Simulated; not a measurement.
# CaI2 (P-3m1): the host for defect calculations, part 2 of 4

Before any defect goes in: CaI2 (P-3m1) at rest, and how it screens a charge.

Plane-wave PAW DFT, PBEsol; relaxation of the host's cell and atoms; PAW set soft_1 (the session's first sound run).

So far. Step 3 (Dielectric tensors of the host): The principal values of the electronic dielectric tensor are 3.49, 3.92 and 3.92. The principal values of the static dielectric tensor are 4.08, 6.75 and 6.75.

**4. Defect free supercell relaxed in its symmetry**

This cell, the one that will hold the defects, is built from the relaxed host. Its coarser k-points can move the atoms a little, so it is relaxed from the symmetric sites, as the reference for the test of stability.

This step: plane-wave PAW DFT, PBEsol; relaxation of the defect-free supercell in its symmetry; PAW set soft_1.

System of this step: CaI2 (P-3m1). The cell holds 54 atoms: 18 Ca and 36 I. Its edges and angles: a = 13.280 Å, b = 13.280 Å, c = 14.289 Å, α = 90.0°, β = 90.0°, γ = 120.0°.

The input, pristine.symmetric/input.yaml:

```yaml
crystal:
  lattice:
    - [13.27952915, 8.46e-08, 0.0]
    - [-6.6397646483, 11.5004095519, 0.0]
    - [0.0, 0.0, 14.2885843401]
  atoms:
    - { symbol: Ca, position: [0.0, 0.0, 0.0] }
    - { symbol: I, position: [0.1111111111, 0.2222222222, 0.1235599352] }
    - { symbol: I, position: [0.2222222222, 0.1111111111, 0.3764400648] }
    - { symbol: Ca, position: [0.0, 0.0, 0.5] }
    - { symbol: I, position: [0.1111111111, 0.2222222222, 0.6235599352] }
    - { symbol: I, position: [0.2222222222, 0.1111111111, 0.8764400648] }
    - { symbol: Ca, position: [0.0, 0.3333333333, 0.0] }
    - { symbol: I, position: [0.1111111111, 0.5555555556, 0.1235599352] }
    - { symbol: I, position: [0.2222222222, 0.4444444444, 0.3764400648] }
    - { symbol: Ca, position: [0.0, 0.3333333333, 0.5] }
    - { symbol: I, position: [0.1111111111, 0.5555555556, 0.6235599352] }
    - { symbol: I, position: [0.2222222222, 0.4444444444, 0.8764400648] }
    - { symbol: Ca, position: [0.0, 0.6666666667, 0.0] }
    - { symbol: I, position: [0.1111111111, 0.8888888889, 0.1235599352] }
    - { symbol: I, position: [0.2222222222, 0.7777777778, 0.3764400648] }
    - { symbol: Ca, position: [0.0, 0.6666666667, 0.5] }
    - { symbol: I, position: [0.1111111111, 0.8888888889, 0.6235599352] }
    - { symbol: I, position: [0.2222222222, 0.7777777778, 0.8764400648] }
    - { symbol: Ca, position: [0.3333333333, 0.0, 0.0] }
    - { symbol: I, position: [0.4444444444, 0.2222222222, 0.1235599352] }
    - { symbol: I, position: [0.5555555556, 0.1111111111, 0.3764400648] }
    - { symbol: Ca, position: [0.3333333333, 0.0, 0.5] }
    - { symbol: I, position: [0.4444444444, 0.2222222222, 0.6235599352] }
    - { symbol: I, position: [0.5555555556, 0.1111111111, 0.8764400648] }
    - { symbol: Ca, position: [0.3333333333, 0.3333333333, 0.0] }
    - { symbol: I, position: [0.4444444444, 0.5555555556, 0.1235599352] }
    - { symbol: I, position: [0.5555555556, 0.4444444444, 0.3764400648] }
    - { symbol: Ca, position: [0.3333333333, 0.3333333333, 0.5] }
    - { symbol: I, position: [0.4444444444, 0.5555555556, 0.6235599352] }
    - { symbol: I, position: [0.5555555556, 0.4444444444, 0.8764400648] }
    - { symbol: Ca, position: [0.3333333333, 0.6666666667, 0.0] }
    - { symbol: I, position: [0.4444444444, 0.8888888889, 0.1235599352] }
    - { symbol: I, position: [0.5555555556, 0.7777777778, 0.3764400648] }
    - { symbol: Ca, position: [0.3333333333, 0.6666666667, 0.5] }
    - { symbol: I, position: [0.4444444444, 0.8888888889, 0.6235599352] }
    - { symbol: I, position: [0.5555555556, 0.7777777778, 0.8764400648] }
    - { symbol: Ca, position: [0.6666666667, 0.0, 0.0] }
    - { symbol: I, position: [0.7777777778, 0.2222222222, 0.1235599352] }
    - { symbol: I, position: [0.8888888889, 0.1111111111, 0.3764400648] }
    - { symbol: Ca, position: [0.6666666667, 0.0, 0.5] }
    - { symbol: I, position: [0.7777777778, 0.2222222222, 0.6235599352] }
    - { symbol: I, position: [0.8888888889, 0.1111111111, 0.8764400648] }
    - { symbol: Ca, position: [0.6666666667, 0.3333333333, 0.0] }
    - { symbol: I, position: [0.7777777778, 0.5555555556, 0.1235599352] }
    - { symbol: I, position: [0.8888888889, 0.4444444444, 0.3764400648] }
    - { symbol: Ca, position: [0.6666666667, 0.3333333333, 0.5] }
    - { symbol: I, position: [0.7777777778, 0.5555555556, 0.6235599352] }
    - { symbol: I, position: [0.8888888889, 0.4444444444, 0.8764400648] }
    - { symbol: Ca, position: [0.6666666667, 0.6666666667, 0.0] }
    - { symbol: I, position: [0.7777777778, 0.8888888889, 0.1235599352] }
    - { symbol: I, position: [0.8888888889, 0.7777777778, 0.3764400648] }
    - { symbol: Ca, position: [0.6666666667, 0.6666666667, 0.5] }
    - { symbol: I, position: [0.7777777778, 0.8888888889, 0.6235599352] }
    - { symbol: I, position: [0.8888888889, 0.7777777778, 0.8764400648] }
basis:
  ecutwfc: 420
  xc_grid: 2
hamiltonian:
  xc: pbesol
  pseudopotentials: { kind: paw, paw: { folder: soft_1 }, xc_functional: pbe }
kpoints:
  mp_grid: { grid: [1, 1, 1] }
scf:
  occupations: { method: fermi_dirac, width: 0.01 }
  max_iter: 100
  lower_state_search: "off"
output:
  forces: true
relax:
  f_tol: 0.015
  max_steps: 60
  escape_saddle: false
checkpoint:
  write: "../pristine.symmetric.run"
  compress: false
  write_wavefunctions: false
  write_every: 100000
```

On the command line:

```console
dft run input.yaml --threads 6 --pin off --max-ram 65945MiB --backend cuda --events-out ev --progress --plain --runs-dir out
```

Numbers of over 12 decimals in the logs are rounded to 6 here.

What it wrote:

```text
[...]
device memory: the entry about to start is reckoned to put 4.8 GiB on a device that reports 78.6 GiB free
GPU FFT provider: cuFFT
GPU libraries: cuBLAS 13.8.2, cuFFT 12.4.0, cuSOLVER 12.3.4
Crystal: 54 atoms, lattice volume = 2182.153 Å³
Basis set: ecut = 420 eV, 42707 PW (Γ), exchange–correlation on 180×180×192 points (8 copies of the dense FFT grid, shifted against one another)
Bands: 476, of which v1, the nominal top of the filled ones, is band 396 counted from 1 (395 counted from 0)
Symmetry: 216 space group operations
[...]
k-points: 1
[...]
GPU buffer pool allocated for 777600 grid points (all kernels)
GPU transforms: local potential and band sums: pruned to the plane-wave sphere, on 90×90×96
[...]
SCF iter   1: F=—  HF=-300025.036032 eV  |F-HF|=—  |Δ(HF+E_count)|=         —  Δρ=7.78e-2  dr2=4.87e2  ethr=3.10e-3  ⟨swp⟩=14.0  Hψ=2799  notcnv=0
[...]
SCF iter   9: F=-299940.239537 eV  HF=-299940.239528 eV  |F-HF|=8.33e-6  |Δ(HF+E_count)|=   9.40e-5  Δρ=9.16e-6  dr2=3.67e-6  ethr=7.10e-10  ⟨swp⟩=3.0  Hψ=1576  notcnv=0
SCF 1 converged in 9 iterations: F = -299940.239537 eV  dr2 = 3.67e-6
[...]
relax step   1: F+E_penalty+E_count = -299940.23953683 eV  Δ(F+E_penalty+E_count) = +0.000e0 eV  max|allowed force component| = 1.980e-2 eV/Å  Δτ_max = 0.0000 Å  (9 SCF iters, dr2 threshold 5.63e-6 eV, accepted)
[...]
SCF iter   6: F=-299940.241232 eV  HF=-299940.241232 eV  |F-HF|=4.66e-9  |Δ(HF+E_count)|=   5.82e-8  Δρ=4.30e-7  dr2=5.51e-9  ethr=1.26e-11  ⟨swp⟩=4.0  Hψ=1380  notcnv=0
SCF 2 converged in 6 iterations: F = -299940.241232 eV  dr2 = 5.51e-9
relax step   2: F+E_penalty+E_count = -299940.24123205 eV  Δ(F+E_penalty+E_count) = -1.695e-3 eV  max|allowed force component| = 5.723e-3 eV/Å  Δτ_max = 0.0068 Å  (6 SCF iters, accepted)
NSCF: frozen V_eff on 1 k-points
the band table was solved once a step of the walk had ended and its energy, with any forces and stress, was formed, with the checks that follow a solve (2627 applications of the Hamiltonian). They found nothing against the state; [...]
SCF converged after 6 iterations
Free energy (F): -299940.241232 eV
[...]
Internal energy: -299940.241232 eV  (E = F + TS)
E sigma→0 (E₀):  -299940.241232 eV
Fermi energy:    5.894724 eV
[...]
--- Forces (eV/Å), atoms counted from 1 ---
  atom   1  Ca    -0.00000000    -0.00000000    -0.00000000
  atom   2  I     -0.00000000     0.00000000     0.00572314
  atom   3  I      0.00000000    -0.00000000    -0.00572314
  atom   4  Ca    -0.00000000     0.00000000     0.00000000
  atom   5  I     -0.00000000     0.00000000     0.00572314
  atom   6  I      0.00000000    -0.00000000    -0.00572314
  atom   7  Ca     0.00000000    -0.00000000     0.00000000
  atom   8  I     -0.00000000     0.00000000     0.00572314
  atom   9  I      0.00000000    -0.00000000    -0.00572314
  atom  10  Ca     0.00000000     0.00000000    -0.00000000
  atom  11  I     -0.00000000    -0.00000000     0.00572314
  atom  12  I      0.00000000    -0.00000000    -0.00572314
  atom  13  Ca     0.00000000    -0.00000000     0.00000000
  atom  14  I      0.00000000     0.00000000     0.00572314
  atom  15  I      0.00000000    -0.00000000    -0.00572314
  atom  16  Ca    -0.00000000     0.00000000    -0.00000000
  atom  17  I     -0.00000000     0.00000000     0.00572314
  atom  18  I      0.00000000     0.00000000    -0.00572314
  atom  19  Ca    -0.00000000     0.00000000    -0.00000000
  atom  20  I     -0.00000000     0.00000000     0.00572314
  atom  21  I      0.00000000     0.00000000    -0.00572314
  atom  22  Ca     0.00000000     0.00000000     0.00000000
  atom  23  I     -0.00000000    -0.00000000     0.00572314
  atom  24  I      0.00000000     0.00000000    -0.00572314
  atom  25  Ca    -0.00000000    -0.00000000    -0.00000000
  atom  26  I      0.00000000     0.00000000     0.00572314
  atom  27  I      0.00000000     0.00000000    -0.00572314
  atom  28  Ca     0.00000000     0.00000000     0.00000000
  atom  29  I      0.00000000     0.00000000     0.00572314
  atom  30  I      0.00000000     0.00000000    -0.00572314
  atom  31  Ca     0.00000000    -0.00000000     0.00000000
  atom  32  I      0.00000000     0.00000000     0.00572314
  atom  33  I     -0.00000000    -0.00000000    -0.00572314
  atom  34  Ca     0.00000000     0.00000000     0.00000000
  atom  35  I      0.00000000    -0.00000000     0.00572314
  atom  36  I      0.00000000    -0.00000000    -0.00572314
  atom  37  Ca     0.00000000    -0.00000000    -0.00000000
  atom  38  I     -0.00000000     0.00000000     0.00572314
  atom  39  I      0.00000000    -0.00000000    -0.00572314
  atom  40  Ca     0.00000000     0.00000000    -0.00000000
  atom  41  I     -0.00000000     0.00000000     0.00572314
  atom  42  I      0.00000000     0.00000000    -0.00572314
  atom  43  Ca    -0.00000000    -0.00000000     0.00000000
  atom  44  I      0.00000000     0.00000000     0.00572314
  atom  45  I      0.00000000     0.00000000    -0.00572314
  atom  46  Ca    -0.00000000     0.00000000     0.00000000
  atom  47  I     -0.00000000     0.00000000     0.00572314
  atom  48  I      0.00000000    -0.00000000    -0.00572314
  atom  49  Ca     0.00000000    -0.00000000    -0.00000000
  atom  50  I      0.00000000     0.00000000     0.00572314
  atom  51  I     -0.00000000     0.00000000    -0.00572314
  atom  52  Ca     0.00000000     0.00000000    -0.00000000
  atom  53  I      0.00000000    -0.00000000     0.00572314
  atom  54  I      0.00000000     0.00000000    -0.00572314
  max |Σ_I F_I| component: 2.69e-17 eV/Å
--- Band table (eV) ---
[...]
--- Relaxed structure (2 steps of the walk, 2 accepted, 0 SCFs on fresh bases) ---
  F+E_penalty+E_count = -299940.24123205 eV   max|allowed force component| = 5.723e-3 eV/Å
  atoms:
    - { symbol: Ca, position: [0, 0, 0] }
    - { symbol: I, position: [0.111111, 0.222222, 0.123087] }
    - { symbol: I, position: [0.222222, 0.111111, 0.376913] }
    - { symbol: Ca, position: [0, 0, 0.500000] }
    - { symbol: I, position: [0.111111, 0.222222, 0.623087] }
    - { symbol: I, position: [0.222222, 0.111111, 0.876913] }
    - { symbol: Ca, position: [-2.7755575615628914e-17, 0.333333, 0] }
    - { symbol: I, position: [0.111111, 0.555556, 0.123087] }
    - { symbol: I, position: [0.222222, 0.444444, 0.376913] }
    - { symbol: Ca, position: [-2.7755575615628914e-17, 0.333333, 0.500000] }
    - { symbol: I, position: [0.111111, 0.555556, 0.623087] }
    - { symbol: I, position: [0.222222, 0.444444, 0.876913] }
    - { symbol: Ca, position: [-5.551115123125783e-17, 0.666667, 0] }
    - { symbol: I, position: [0.111111, 0.888889, 0.123087] }
    - { symbol: I, position: [0.222222, 0.777778, 0.376913] }
    - { symbol: Ca, position: [-5.551115123125783e-17, 0.666667, 0.500000] }
    - { symbol: I, position: [0.111111, 0.888889, 0.623087] }
    - { symbol: I, position: [0.222222, 0.777778, 0.876913] }
    - { symbol: Ca, position: [0.333333, 0.0, 0] }
    - { symbol: I, position: [0.444444, 0.222222, 0.123087] }
    - { symbol: I, position: [0.555556, 0.111111, 0.376913] }
    - { symbol: Ca, position: [0.333333, 0.0, 0.500000] }
    - { symbol: I, position: [0.444444, 0.222222, 0.623087] }
    - { symbol: I, position: [0.555556, 0.111111, 0.876913] }
    - { symbol: Ca, position: [0.333333, 0.333333, 0] }
    - { symbol: I, position: [0.444444, 0.555556, 0.123087] }
    - { symbol: I, position: [0.555556, 0.444444, 0.376913] }
    - { symbol: Ca, position: [0.333333, 0.333333, 0.500000] }
    - { symbol: I, position: [0.444444, 0.555556, 0.623087] }
    - { symbol: I, position: [0.555556, 0.444444, 0.876913] }
    - { symbol: Ca, position: [0.333333, 0.666667, 0] }
    - { symbol: I, position: [0.444444, 0.888889, 0.123087] }
    - { symbol: I, position: [0.555556, 0.777778, 0.376913] }
    - { symbol: Ca, position: [0.333333, 0.666667, 0.500000] }
    - { symbol: I, position: [0.444444, 0.888889, 0.623087] }
    - { symbol: I, position: [0.555556, 0.777778, 0.876913] }
    - { symbol: Ca, position: [0.666667, 0.0, 0] }
    - { symbol: I, position: [0.777778, 0.222222, 0.123087] }
    - { symbol: I, position: [0.888889, 0.111111, 0.376913] }
    - { symbol: Ca, position: [0.666667, 0.0, 0.500000] }
    - { symbol: I, position: [0.777778, 0.222222, 0.623087] }
    - { symbol: I, position: [0.888889, 0.111111, 0.876913] }
    - { symbol: Ca, position: [0.666667, 0.333333, 0] }
    - { symbol: I, position: [0.777778, 0.555556, 0.123087] }
    - { symbol: I, position: [0.888889, 0.444444, 0.376913] }
    - { symbol: Ca, position: [0.666667, 0.333333, 0.500000] }
    - { symbol: I, position: [0.777778, 0.555556, 0.623087] }
    - { symbol: I, position: [0.888889, 0.444444, 0.876913] }
    - { symbol: Ca, position: [0.666667, 0.666667, 0] }
    - { symbol: I, position: [0.777778, 0.888889, 0.123087] }
    - { symbol: I, position: [0.888889, 0.777778, 0.376913] }
    - { symbol: Ca, position: [0.666667, 0.666667, 0.500000] }
    - { symbol: I, position: [0.777778, 0.888889, 0.623087] }
    - { symbol: I, position: [0.888889, 0.777778, 0.876913] }
```

Wall time 4.2 s (1 × NVIDIA H100 80GB HBM3 with 6 threads of AMD EPYC 7R13 (Zen 3), shared host); peak memory 1.4 GiB.

Step by step:

| step | energy less that of the first step (eV) | largest force component (eV/Å) |
| --- | --- | --- |
| 1 | 0.0000 | 0.0198 |
| 2 | -0.0017 | 0.0057 |

Forces are held to the 216 operations that the run works with; a distortion that breaks them can't arise in this run.

(Part 2 of 4 ends here.)

[Logs are printed without paths, hosts, clocks, repeated set-up lines and the standing remarks that a program may print on its own settings, such as how far it seeks lower states.]

[Hosts, paths, dates, database ids (printed as entryN), source tags and the programs' standing remarks are cut or masked in the printed files.]

[Runs of the host that timed out are not shown.]

[For some hosts the program warned that the k-mesh of the response run may be too coarse for force constants and the static dielectric constant; such warnings are not always shown.]
